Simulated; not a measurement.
# What went wrong? I-43d (COD entry) Si3N4, size series (28 atoms)

Program: an electronic-structure code. The cell: 12 Si and 16 N.

The input, input.yaml:

```yaml
crystal:
  lattice:
    - [6.4747, 0.0, 0.0]
    - [0.0, 6.4747, 0.0]
    - [0.0, 0.0, 6.4747]
  atoms:
    - { symbol: Si, position: [0.37273, 0.50933, 0.75358] }
    - { symbol: Si, position: [0.1238, 0.50032, 0.24703] }
    - { symbol: Si, position: [0.62771, 0.99491, 0.75119] }
    - { symbol: Si, position: [0.87603, 0.99542, 0.25413] }
    - { symbol: Si, position: [0.7619, 0.3747, 0.50001] }
    - { symbol: Si, position: [0.24694, 0.12756, 0.50192] }
    - { symbol: Si, position: [0.74324, 0.623, 0.00696] }
    - { symbol: Si, position: [0.24791, 0.87406, 0.00555] }
    - { symbol: Si, position: [0.49175, 0.74254, 0.37472] }
    - { symbol: Si, position: [0.50434, 0.25444, 0.12701] }
    - { symbol: Si, position: [0.99885, 0.75498, 0.6159] }
    - { symbol: Si, position: [0.99797, 0.2489, 0.87519] }
    - { symbol: "N", position: [0.28074, 0.28253, 0.28629] }
    - { symbol: "N", position: [0.21447, 0.71947, 0.78339] }
    - { symbol: "N", position: [0.71351, 0.78201, 0.22002] }
    - { symbol: "N", position: [0.77921, 0.21709, 0.72114] }
    - { symbol: "N", position: [0.53374, 0.53078, 0.53531] }
    - { symbol: "N", position: [0.96698, 0.46925, 0.02572] }
    - { symbol: "N", position: [0.02797, 0.96656, 0.47199] }
    - { symbol: "N", position: [0.47591, 0.02707, 0.96916] }
    - { symbol: "N", position: [0.77778, 0.78554, 0.78509] }
    - { symbol: "N", position: [0.72011, 0.22485, 0.28558] }
    - { symbol: "N", position: [0.22405, 0.27879, 0.71428] }
    - { symbol: "N", position: [0.28279, 0.72707, 0.21377] }
    - { symbol: "N", position: [0.03115, 0.02901, 0.03349] }
    - { symbol: "N", position: [0.46502, 0.96814, 0.52781] }
    - { symbol: "N", position: [0.52944, 0.46933, 0.96296] }
    - { symbol: "N", position: [0.97769, 0.53711, 0.46844] }
kpoints:
  mp_grid: { grid: [2, 2, 2] }
hamiltonian:
  xc: pbe
  hubbard: { sites: [{ species: Si, l: p, u_eff: 20.0 }] }
scf:
  occupations: { method: fixed }
  max_iter: 75
output:
  forces: true
```

Run with:

```bash
$ dft run input.yaml --threads 4 --pin off --max-ram 8192MiB --backend cpu --events-out ev --progress --plain --runs-dir out
```

Numbers of over 12 decimals in the logs are rounded to 6 here.

Log:

```text
Si: projections on atomic orbitals take those of the free atom [Ne] 3s2 3p2, of charge +0.00 (hamiltonian.pseudopotentials.projection_atoms); the dataset's partial waves leave at most 6.1e-8 of an orbital's norm unspanned inside its sphere
N: projections on atomic orbitals take those of the free atom [He] 2s2 2p3, of charge +0.00 (hamiltonian.pseudopotentials.projection_atoms); the dataset's partial waves leave at most 9.3e-9 of an orbital's norm unspanned inside its sphere
Engine: dft, aarch64-unknown-linux-gnu
Pseudopotentials: kind: paw
Pseudopotential: Si, paw, valence charge 4, recommended cutoff 420 eV (normal), Si.paw
Pseudopotential: N, paw, valence charge 5, recommended cutoff 420 eV (normal), N.paw
Functional definition: PBE
  parameter kappa = 0.804
  parameter beta = 0.066725
  exchange = pbe_x(kappa = kappa, mu = beta*pi^2/3)
  correlation = pbe_c(beta = beta)
Crystal: 28 atoms, lattice volume = 271.431 Å³
Basis set: ecut = 420 eV, 5377 PW (Γ), exchange–correlation on 90×90×90 points (8 copies of the dense FFT grid, shifted against one another)
Bands: 92, of which v1, the nominal top of the filled ones, is band 64 counted from 1 (63 counted from 0)
Symmetry: 1 space group operations
Space group: P1 (ITA 1), of the structure as read, at distance tolerance 6.5e-5 Å
k-points: 8
Non-local potential: Si, projectors of the file, l = 0: 2, l = 1: 2, l = 2: 2
Non-local potential: N, projectors of the file, l = 0: 2, l = 1: 2, l = 2: 1
PAW form: soft (Blöchl's): semilocal exchange-correlation on the pseudo side does not see the compensation charge
PAW one-centre angular grid: Si, 110 points (default); XC on 64 Gauss nodes
PAW one-centre angular grid: N, 110 points (default); XC on 64 Gauss nodes
Initial density: superposition of atomic densities (chi_scale 0.1, normalization cell, long waves of neutral atoms under a Hubbard term (reshape's long-wave potential 0.02 eV rms, cloud 1.82 Å wide))
Initial wavefunctions: pseudopotential atomic-orbital guess
Functional: x = pbe(κ = 0.804, μ = 0.219515), c = pbe(β = 0.066725)
SCF iter   1: F=—  HF=-13690.668784 eV  |F-HF|=—  |Δ(HF+E_count)|=         —  Δρ=1.98e-1  dr2=1.11e2  ethr=3.10e-3  ⟨swp⟩=4.4  Hψ=2576  notcnv=0  defer=197
preconditioner: auto → Resta (q_TF=auto, 2.407 Å⁻¹)  ε∞=3.5  [insulator: Δε(μ)=5.403 eV  Ē_g=16.268 eV  n_scr=80 (ndim 8)  ℏωp=25.5 eV  f_vac=0.000  ε∞_Penn≈3.5]
SCF iter   2: F=—  HF=-13663.464972 eV  |F-HF|=—  |Δ(HF+E_count)|=    2.72e1  Δρ=6.19e-2  dr2=9.22e0  ethr=3.10e-3  ⟨swp⟩=3.6  Hψ=1741  notcnv=0  defer=189
SCF iter   3: F=—  HF=-13662.968294 eV  |F-HF|=—  |Δ(HF+E_count)|=   4.97e-1  Δρ=2.58e-2  dr2=1.16e0  ethr=3.10e-3  ⟨swp⟩=3.0  Hψ=1234  notcnv=0  defer=201
SCF iter   4: F=—  HF=-13663.234785 eV  |F-HF|=—  |Δ(HF+E_count)|=   2.66e-1  Δρ=2.60e-3  dr2=1.57e-2  ethr=9.05e-4  ⟨swp⟩=3.8  Hψ=1113  notcnv=0  defer=205
SCF iter   5: F=—  HF=-13663.251361 eV  |F-HF|=—  |Δ(HF+E_count)|=   1.66e-2  Δρ=1.40e-3  dr2=4.57e-3  ethr=1.23e-5  ⟨swp⟩=3.5  Hψ=1124  notcnv=0  defer=208
SCF iter   6: F=—  HF=-13663.251411 eV  |F-HF|=—  |Δ(HF+E_count)|=   5.06e-5  Δρ=2.56e-4  dr2=1.35e-4  ethr=3.57e-6  ⟨swp⟩=2.4  Hψ=1066  notcnv=0  defer=208
SCF iter   7: F=—  HF=-13663.251545 eV  |F-HF|=—  |Δ(HF+E_count)|=   1.34e-4  Δρ=5.27e-5  dr2=4.87e-6  ethr=1.05e-7  ⟨swp⟩=2.0  Hψ=1084  notcnv=0  defer=208
SCF iter   8: F=—  HF=-13663.251458 eV  |F-HF|=—  |Δ(HF+E_count)|=   8.75e-5  Δρ=2.44e-5  dr2=1.38e-6  ethr=3.80e-9  ⟨swp⟩=2.0  Hψ=1248  notcnv=0  defer=206
SCF iter   9: F=-13663.251457 eV  HF=-13663.251457 eV  |F-HF|=2.59e-8  |Δ(HF+E_count)|=   1.51e-7  Δρ=4.83e-6  dr2=4.68e-8  ethr=7.81e-11  ⟨swp⟩=3.5  Hψ=2853  notcnv=0
SCF 1 converged in 9 iterations: F = -13663.251457 eV  dr2 = 4.68e-8
[...]
SCF converged after 9 iterations
Free energy (F): -13663.251457 eV
Harris-Foulkes:  -13663.251457 eV  (|F-HF|=2.59e-8)
Internal energy: -13663.251457 eV  (E = F + TS)
E sigma→0 (E₀):  -13663.251457 eV
Fermi energy:    10.707484 eV
--- Per-component energies (eV) ---
  E_band       = 483.503435
  E_kinetic    = 2789.220764
  E_local      = -3674.398565  (includes V_loc(G=0)·N_el)
  E_nonlocal   = 1023.875602
  E_hartree    = 1230.491196
  E_xc         = -1674.986973
  E_vxc        = -1850.538824  (∫ρ·V_xc dr)
  E_hubbard    = 118.888466  (on-site DFT+U / exact-exchange correction)
  E_vhub       = 87.495005  (the Hubbard potential's part of the band-sum identity)
  E_paw        = -8202.463860  (= ΣΔE_a)
  E_vpaw       = -353.129500  (= ΣTr[D̂ρ^β])
  E_aug_tail   = 0.001742  (compensation charges beyond the density's cutoff)
  E_ewald      = -5273.879828
  E_smearing   = -0.000000  (= −TS)
  E_closure    = -0.000000  (closes the sum)
  Σ components = -13663.251457   (vs F -13663.251457, Δ=0.00e0)
--- Forces (eV/Å), atoms counted from 1 ---
  atom   1  Si     0.04423566    -1.54898684    -1.36444010
  atom   2  Si     0.54869870     0.10203374    -0.41532830
  atom   3  Si    -1.42903253     1.04709154    -0.68099128
  atom   4  Si    -0.93138578     0.76796704    -0.82111504
  atom   5  Si    -1.74240872     0.49666698     1.11469744
  atom   6  Si     1.24470133    -0.75273438    -0.18077730
  atom   7  Si     0.87936188     0.94152435    -1.59573592
  atom   8  Si     0.74440128     1.43446198    -2.13600898
  atom   9  Si     1.28998813     1.51071814     0.88344922
  atom  10  Si    -0.82008243    -1.31696385    -0.40995852
  atom  11  Si    -0.33701388    -0.87723429     3.12934044
  atom  12  Si     0.68248285    -0.35860446    -0.39904709
  atom  13  N      0.01703923     0.52119168    -1.26735547
  atom  14  N     -0.13352228     0.53144867    -0.17876131
[...]
atom  27  N      0.09288630    -0.14460382     1.66452404
  atom  28  N     -0.71543302    -0.94309678    -0.39194855
  max |Σ_I F_I| component: 3.30e-5 eV/Å
Occupation matrices written to <dir>
```

Elapsed: 4.8 s, on 4 threads of Arm Neoverse V2, shared host; peak memory 0.96 GiB; 17 s of CPU time.

Against a sound run (Kohn-Sham DFT, PBE, PAW (set soft_2), plane waves):

* r.m.s. difference of force components: 100.2 meV/Å
* longest difference of force vectors: 309.6 meV/Å
* force difference over r.m.s. force: 10.44 %

Q: Name the fault and the fix.

An enormous U: hamiltonian.hubbard = {"sites": [{"species": "Si", "l": "p", "u_eff": 20.0}]}.

The fix is to take out hamiltonian.hubbard.

The run converged all the same, so the exit status doesn't show the fault.

[Logs are printed without paths, hosts, clocks, repeated set-up lines and the standing remarks that a program may print on its own settings, such as how far it seeks lower states.]

[Hosts, paths, dates, database ids (printed as entryN), source tags and the programs' standing remarks are cut or masked in the printed files.]
